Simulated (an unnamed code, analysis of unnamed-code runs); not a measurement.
**Al2HgS4 (Fd-3m):V_Al, thermodynamic levels from a 56-atom cell**

Charge states of V_Al in Al2HgS4 (Fd-3m), set against the band edges. Model: a cell of 56 host atoms with 1 Al taken out.

Main program and level: unnamed code; place-levels on LDA runs: charge-transition levels and formation energies with image-charge correction and potential alignment at the atomic sites.

In doubt: warnings of the run leave room for a lower electronic state (in some of the runs), so energies may not be the lowest and differences between runs may mislead.

## 1. Set-up

The cell holds 55 atoms: 15 Al, 8 Hg and 32 S. Its edges and angles: a = 10.184 Å, b = 10.184 Å, c = 10.184 Å, α = 90.0°, β = 90.0°, γ = 90.0°. It derives from Al2HgS4 (space group Fd-3m). Nearest the centre at fractional (0.125, 0.375, 0.375): S28 at 2.41 Å, S33 at 2.41 Å, S48 at 2.41 Å, S44 at 2.41 Å, S52 at 2.41 Å, S38 at 2.41 Å, Al4 at 3.60 Å, Al8 at 3.60 Å.

The host's dielectric constants go in as inputs: 7.67 for the electrons alone, 13.09 with the ions, computed on the host (DFPT, PBEsol, on the LDA cell), and a cell off the functional's own equilibrium shifts the ionic part.

The cell's shortest repeat is 10.2 Å.

## 2. What was run first

A transition level is the Fermi level at which two charge states cost the same, so each charge needs its own total energy, at its own relaxed structure.

Each atom starts 0.05 Å or so off its site in a random direction: a symmetric start keeps its symmetry, and would miss off-centre moves and Jahn–Teller distortions. Forces are taken at the zone centre alone. The cell holds 1 electron more than the neutral one, with a uniform background that keeps it neutral on the whole.

The sampling was tested on the host first: at the k-points planned (1x1x1 Gamma-centred) its energy lies 0.041 eV an atom from the dense-mesh value, so the final energies take a denser sampling.

One of the inputs; charge, spin and start change from state to state.

Input file qm1.relax_smeared/input.yaml:

```yaml
crystal:
  lattice:
    - [10.18363345, 0.0, 0.0]
    - [0.0, 10.18363345, 0.0]
    - [0.0, 0.0, 10.18363345]
  atoms:
    - { symbol: Al, position: [0.125, 0.875, 0.875] }
    - { symbol: Al, position: [0.625, 0.375, 0.875] }
[... 1 atom line left out ...]
    - { symbol: Al, position: [0.375, 0.125, 0.375] }
[... 2 atom lines left out ...]
    - { symbol: Al, position: [0.875, 0.625, 0.375] }
    - { symbol: Al, position: [0.375, 0.375, 0.125] }
[... 1 atom line left out ...]
    - { symbol: Al, position: [0.875, 0.375, 0.625] }
[... 1 atom line left out ...]
    - { symbol: Al, position: [0.125, 0.125, 0.125] }
    - { symbol: Al, position: [0.125, 0.625, 0.625] }
[... 2 atom lines left out ...]
    - { symbol: Hg, position: [0.25, 0.25, 0.75] }
    - { symbol: Hg, position: [0.25, 0.75, 0.25] }
    - { symbol: Hg, position: [0.75, 0.25, 0.25] }
[... 1 atom line left out ...]
    - { symbol: Hg, position: [0.0, 0.0, 0.5] }
    - { symbol: Hg, position: [0.0, 0.5, 0.0] }
[... 1 atom line left out ...]
    - { symbol: Hg, position: [0.5, 0.5, 0.5] }
[... 3 atom lines left out ...]
    - { symbol: S, position: [0.88955466, 0.61044534, 0.61044534] }
    - { symbol: S, position: [0.11044534, 0.38955466, 0.61044534] }
[... 4 atom lines left out ...]
    - { symbol: S, position: [0.11044534, 0.61044534, 0.38955466] }
[... 4 atom lines left out ...]
    - { symbol: S, position: [0.88955466, 0.38955466, 0.38955466] }
[... 1 atom line left out ...]
    - { symbol: S, position: [0.36044534, 0.13955466, 0.13955466] }
[... 3 atom lines left out ...]
    - { symbol: S, position: [0.13955466, 0.36044534, 0.13955466] }
[... 3 atom lines left out ...]
    - { symbol: S, position: [0.13955466, 0.13955466, 0.36044534] }
[... 3 atom lines left out ...]
    - { symbol: S, position: [0.36044534, 0.36044534, 0.36044534] }
[... 2 atom lines left out ...]
    - { symbol: S, position: [0.86044534, 0.86044534, 0.36044534] }
  host:
    repeats: [1, 1, 1]
    atoms:
      - { symbol: Al, position: [0.125, 0.375, 0.375] }
      - { symbol: Al, position: [0.125, 0.875, 0.875] }
      # ... 54 more atoms of the perfect host
total_charge: -1
basis:
  ecutwfc: 420
  xc_grid: 2
hamiltonian:
  xc: lda
kpoints:
  mp_grid: { grid: [1, 1, 1] }
scf:
  occupations: { method: fermi_dirac, width: 0.01 }
  max_iter: 60
output:
  forces: true
  charged_corrections:
    epsilon: 7.67
    static_epsilon: 13.09
    defect_position: [0.125, 0.375, 0.375]
relax:
  f_tol: 0.01
  max_steps: 80
  random_displacement: { amplitude: 0.05, seed: 1844 }
checkpoint:
  write: "../qm1.relax_smeared.run"
  compress: false
  write_wavefunctions: true
  write_every: 100000
```

Launch:

```bash
dft run input.yaml --threads 4 --pin off --max-ram 7536MiB --backend cpu --events-out ev --progress --plain --runs-dir out
```

Defect states can disperse in a cell of this size, so the energy is taken again at a 2×2×2 shifted mesh, on the relaxed structure.

The run of this state that the levels use, under LDA:

Input file qm1.point/input.yaml:

```yaml
crystal:
  checkpoint: "../qm1.relax_smeared.run"
  host: checkpoint
total_charge: -1
basis:
  ecutwfc: 420
  xc_grid: 2
hamiltonian:
  xc: lda
kpoints:
  mp_grid: { grid: [2, 2, 2], shift: [0.5, 0.5, 0.5] }
scf:
  occupations: { method: fermi_dirac, width: 0.01 }
  max_iter: 60
output:
  forces: true
  eigenvalues: true
  charged_corrections:
    epsilon: 7.67
    static_epsilon: 13.09
    defect_position: [0.125, 0.375, 0.375]
  eigenstates: { localisation: true }
  populations: true
  band_densities: [{ bands: [v1, v1] }, { bands: [c1, c1] }]
  write_density: true
  write_potential: true
  volumetric_format: npy
checkpoint:
  write: "../qm1.point.run"
  compress: false
  write_wavefunctions: false
  write_every: 100000
```

Relaxations under LDA at the zone centre alone; times on 4 threads of Arm Neoverse V2, shared host:

```csv
charge,moment (μB),occupations,outcome,steps,largest displacement against the far atoms (Å),time
−1,0,fermi-dirac,converged,17,0.20,84 s
−1,2,fermi-dirac,converged,6,0.10,82 s
0,1,fermi-dirac,converged,23,0.21,6 min
0,3,fermi-dirac,converged,8,0.15,1.8 min
```

Single points under LDA at a 2×2×2 shifted mesh; times on 4 threads of Arm Neoverse V2, shared host:

```csv
charge,moment (μB),occupations,outcome,time
−1,0,fermi-dirac,converged,72 s
−1,2,fermi-dirac,converged,3.4 min
0,1,fermi-dirac,converged,3.8 min
0,3,fermi-dirac,converged,2.7 min
```

Distances (Å) from the ideal centre to the nearest atoms after relaxation with LDA:

```csv
charge,moment (μB),1.,2.,3.,4.,5.,6.
−1,0,S 2.38,S 2.38,S 2.39,S 2.39,S 2.59,S 2.59
−1,2,S 2.47,S 2.47,S 2.47,S 2.48,S 2.48,S 2.49
0,1,S 2.37,S 2.38,S 2.38,S 2.39,S 2.59,S 2.60
0,3,S 2.39,S 2.39,S 2.45,S 2.45,S 2.53,S 2.54
```

## 3. Placing the levels, LDA

A charged cell interacts with its images and the background, and its potential has another zero than the host's. place-levels removes the first by a point-charge model, screened by the static dielectric constant since the ions have relaxed around the charge, and the second by comparing potentials at atoms far from the defect.

The host is a run of the defect-free crystal in the same cutoffs, grids and k-points, so that basis and sampling errors cancel in part in the differences. Its band edges come from a run of the primitive cell that searches the zone for them. Chemical potentials are energies per atom of Al (fcc), run with the same functional and cutoff.

Input file levels.point.yaml:

```yaml
host:
  run: host.point.run
  levels_from: { run: edges.point.run }
states: [qm1.point.run, qm1_M2.point.run, q0_M1.point.run, q0_M3.point.run]
geometry_from:
  qm1.point.run: qm1.relax_smeared.run
  qm1_M2.point.run: qm1_M2.relax_smeared.run
  q0_M1.point.run: q0_M1.relax_smeared.run
  q0_M3.point.run: q0_M3.relax_smeared.run
  host.point.run: host.relax.run
chemical_potentials:
  Al:
    energy: -512.883432
    dataset: <sha256 of the dataset>
epsilon: 7.67
static_epsilon: 13.09
vertical:
  - { from: qm1.point.run, to: qm1.point_neutral.run }
  - { from: qm1_M2.point.run, to: qm1_M2.point_neutral.run }
```

Launch:

```bash
dft place-levels levels.point.yaml -- --threads 4 --pin off --max-ram 7536MiB
```

Numbers of over 12 decimals in the logs are rounded to 6 here.

The program printed:

```text
[... repeated set-up lines and file paths are left out, and long positions are rounded to six places ...]
(0/-1) 0.308 eV above the valence edge, 1.035 eV under the conduction edge
formation energy of charge 0: +6.563 eV with the Fermi level at the valence edge
formation energy of charge -1: +6.871 eV with the Fermi level at the valence edge
vertical -1 to 0: no energy, since no alignment is typed
  the change from vertical[0].from (qm1.point.run) to vertical[0].to (qm1.point_neutral.run): by its potential at epsilon 7.67 it stands at 0.142 0.379 0.378, with an rms radius of about 4.7 Å (3.2 2.4 2.4 Å across the planes of the cell's vectors); [...]
vertical -1 to 0: no energy, since no alignment is typed
  the change from vertical[1].from (qm1_M2.point.run) to vertical[1].to (qm1_M2.point_neutral.run): by its spins about the atoms it stands at 0.222 0.283 0.276, with an rms radius of about 3.2 Å (1.8 1.8 1.8 Å across the planes of the cell's vectors); [...]
  edges by lda of host.levels_from (edges.point.run), its mesh sampled to repeats of 36.00 Å (the valence edge +0.113 eV and the conduction edge -0.769 eV from those of the host's own run), gap 1.343 eV; the host is sampled to repeats of 28.80 Å
  the defect's cells are sampled to repeats of 28.80 Å, like sampling
  charge 0: +0.000 eV for its dipole among its images, +0.000 omitted
  states[3] (q0_M3.point.run): levels filled in part (TS 0.007 eV): its energy is of no whole electron's
  charge -1: -143733.9328 eV with its correction of +0.387 eV, at epsilon 13.09, aligned at sites: -0.2341 eV, mean over 29 atomic sites at or beyond 5.09 Å from the defect at [0.1250, 0.3750, 0.3750], with +0.000000 for the charge's moments and without [...]
  states[1] (qm1_M2.point.run): levels filled in part (TS 0.009 eV): its energy is of no whole electron's
  charge 0: states[2] (q0_M1.point.run) stands 0.075 eV higher, with a moment of 1.00 μB against 3.00
  states[2] (q0_M1.point.run): levels filled in part (TS 0.010 eV): its energy is of no whole electron's
  charge -1: states[0] (qm1.point.run) stands 0.103 eV higher, with a moment of 0.00 μB against 2.00
  states[0] (qm1.point.run): levels filled in part (TS 0.025 eV): its energy is of no whole electron's
  of states[3] (q0_M3.point.run): its sublattices stand up to 0.0370 Å off the host's, which by the two runs' forces adds about +0.01 eV to its energy against the host's, and moves the band edges: relax the crystal first, and build the cells on it; [...]
  of states[1] (qm1_M2.point.run): it parts from the run at its places by a charge that spreads by about 1.8 Å along one vector (1.8 Å or more is wide), by the spins about the atoms, where the cell does not tell a trapped carrier from a band state. [...]
  of states[2] (q0_M1.point.run): its sublattices stand up to 0.0435 Å off the host's, which by the two runs' forces adds about +0.01 eV to its energy against the host's, and moves the band edges: relax the crystal first, and build the cells on it; [...]
  of states[0] (qm1.point.run): it parts from the run at its places by a charge that spreads by about 3.2 Å along one vector (1.8 Å or more is wide), by its potential at epsilon 7.67, taken for that of held ions (one typed too small widens it), where the cell [...]
  vertical[0].from (qm1.point.run): levels filled in part (TS 0.025 eV): its energy is of no whole electron's
  of vertical[0].from (qm1.point.run): it parts from the run at its places by a charge that spreads by about 3.2 Å along one vector (1.8 Å or more is wide), by its potential at epsilon 7.67, taken for that of held ions (one typed too small widens it), where [...]
  vertical[0].to (qm1.point_neutral.run): levels filled in part (TS 0.011 eV): its energy is of no whole electron's
  of vertical[0].to (qm1.point_neutral.run): its moments are held at its close (magnetization.spin_locking), by a field of 0.020 eV a Bohr magneton, and its energy and levels are of the state that this holds: a run that lets them go can end lower
  vertical[1].from (qm1_M2.point.run): levels filled in part (TS 0.009 eV): its energy is of no whole electron's
  of vertical[1].from (qm1_M2.point.run): it set out from the moments of a save, which an earlier run chose (saved_moments_taken); [...]
  vertical[1].to (qm1_M2.point_neutral.run): levels filled in part (TS 0.012 eV): its energy is of no whole electron's
  of vertical[1].to (qm1_M2.point_neutral.run): it set out from the moments of a save, which an earlier run chose (saved_moments_taken); [...]
```

The job ended after 0.36 s (4 threads of Arm Neoverse V2, shared host).

Levels between the charges placed, in eV above the valence top:

```csv
,gap (eV),(0/−1)
LDA,1.34,0.31
```

Corrections by state:

```csv
charge,moment (μB),image terms and alignment (eV),band filling (eV),ε used,"over the lowest of its charge, as the program ranks them, band filling apart (eV)"
0,3.0,0.000,-,-,0.000
−1,2.0,0.387,-,13.09,0.000
0,1.0,0.000,-,-,0.075
−1,0.0,0.398,-,13.09,0.103
```

The charged structures listed were also run neutral, and place-levels reads from each pair, by the potential or the spins, how wide the charge is by which they differ; that can be the carrier of either run.

```csv
charge,rms radius (Å),spread where it is widest against the cell (Å),wide from (Å),reading
−1,3.2,1.84,1.76,wide
```

The neutral runs of these pairs need not share the spin of the lowest neutral state, and very wide values only mean spread over the cell.

From the program's caveats on the states, each cut to its opening words:

- charge 0 (3 μB): its sublattices stand up to 0.0370 Å off the host's, which by the two runs' forces adds about +0.01 eV to its energy against the host's, and moves the band [...]
- charge 0 (3 μB), −1 (2 μB): it set out from the moments of a save, which an earlier run chose
- charge −1 (2 μB): it parts from the run at its places by a charge that spreads by about 1.8 Å along one vector (1.8 Å or more is wide), by the spins about the atoms, where the [...]
- charge 0 (1 μB): its sublattices stand up to 0.0435 Å off the host's, which by the two runs' forces adds about +0.01 eV to its energy against the host's, and moves the band [...]
- charge 0 (1 μB): its moments are held at its close (magnetization.spin_locking), by a field of 0.025 eV a Bohr magneton, and its energy and levels are of the state that this [...]
- charge −1: it parts from the run at its places by a charge that spreads by about 3.2 Å along one vector (1.8 Å or more is wide), by its potential at epsilon 7.67, taken [...]

Chemical potentials of the elements' reference phases, run alike. Formation energy by charge state (elemental references; gap 1.34 eV):

```csv
charge,at valence top (eV),at conduction bottom (eV),correction included (eV)
0,6.56,6.56,0.00
−1,6.87,5.53,0.39
```

| Fermi level (eV) | lowest formation energy (eV) |
| --- | --- |
| 0.00 | 6.56 |
| 0.12 | 6.56 |
| 0.24 | 6.56 |
| 0.37 | 6.51 |
| 0.49 | 6.38 |
| 0.61 | 6.26 |
| 0.73 | 6.14 |
| 0.86 | 6.02 |
| 0.98 | 5.89 |
| 1.10 | 5.77 |
| 1.22 | 5.65 |
| 1.34 | 5.53 |

## 4. Effect of the sampling

The relaxations' own energies give the levels at their sampling, for comparison.

Input file levels.relax_mesh.yaml:

```yaml
host:
  run: host.relax.run
  levels_from: { run: edges.relax.run }
states: [qm1.relax_smeared.run, qm1_M2.relax_smeared.run, q0_M1.relax_smeared.run, q0_M3.relax_smeared.run]
chemical_potentials:
  Al:
    energy: -512.883432
    dataset: <sha256 of the dataset>
```

Launch:

```bash
dft place-levels levels.relax_mesh.yaml -- --threads 4 --pin off --max-ram 7536MiB
```

The program printed:

```text
(0/-1) 0.408 eV above the valence edge, 0.935 eV under the conduction edge
formation energy of charge 0: +6.353 eV with the Fermi level at the valence edge
formation energy of charge -1: +6.761 eV with the Fermi level at the valence edge
  edges by lda of host.levels_from (edges.relax.run), its mesh sampled to repeats of 36.00 Å (the valence edge -0.018 eV and the conduction edge +0.009 eV from those of the host's own run), gap 1.343 eV; the host is sampled to repeats of 10.18 Å
[... the lines on each state left out ...]
```

It took 0.13 s on 4 threads.

Levels between neighbouring charges, in eV above the valence top:

```csv
,gap (eV),(0/−1)
the zone centre alone,1.34,0.41
a 2×2×2 shifted mesh,1.34,0.31
```

Going from the zone centre alone to a 2×2×2 shifted mesh moves the levels that carry no band-filling term by up to 0.10 eV and formation energies against the elements by up to 0.21 eV.

## 5. Outcome

```
gap of the host                                                             : 1.34 eV (LDA)
level (0/minus 1)                                                           : 0.31 eV above the valence top
lowest of the charges placed, just above the valence top (0.02 eV)          : 0
lowest of the charges placed, just below the conduction bottom (0.02 eV)    : −1
lowest formation energy at mid-gap of the charges run, elemental references : 6.20 eV
```

**Reading.** Of the charges placed (−1 and 0), the lowest changes at 0.31 eV (0/−1) above the valence top, in a gap of 1.34 eV. (0/−1) lies nearer to a band edge than the share of the finite-size correction in it (0.39 eV), and that correction holds for a localised charge alone. Charges above 0 and below −1 were not placed, so these runs say nothing of levels that involve them. States placed: 0 at 3 μB and 1 μB; −1 at 2 μB and 0 μB. Other spin states or structures, where not listed, weren't placed. Going from the zone centre alone to a 2×2×2 shifted mesh moves the levels that carry no band-filling term by up to 0.10 eV and formation energies against the elements by up to 0.21 eV. Limits: LDA makes the gap too small and tends to spread out bound carriers; spin–orbit coupling, which can matter with heavy atoms, is left out; force components of up to 0.19 eV/Å remain in a run at the final settings.

[Logs are printed without paths, hosts, clocks, repeated set-up lines and the standing remarks that a program may print on its own settings, such as how far it seeks lower states.]

[Hosts, paths, dates, database ids (printed as entryN), source tags and the programs' standing remarks are cut or masked in the printed files.]

[Where a table of states has a column of steps, it counts the stored structures, which are thinned; the runs took as many ionic steps or more.]

[A defect's name tells the site on which it was built; relaxed atoms can leave that site.]

[For some hosts the program warned that the k-mesh of the response run may be too coarse for force constants and the static dielectric constant; such warnings are not shown here.]
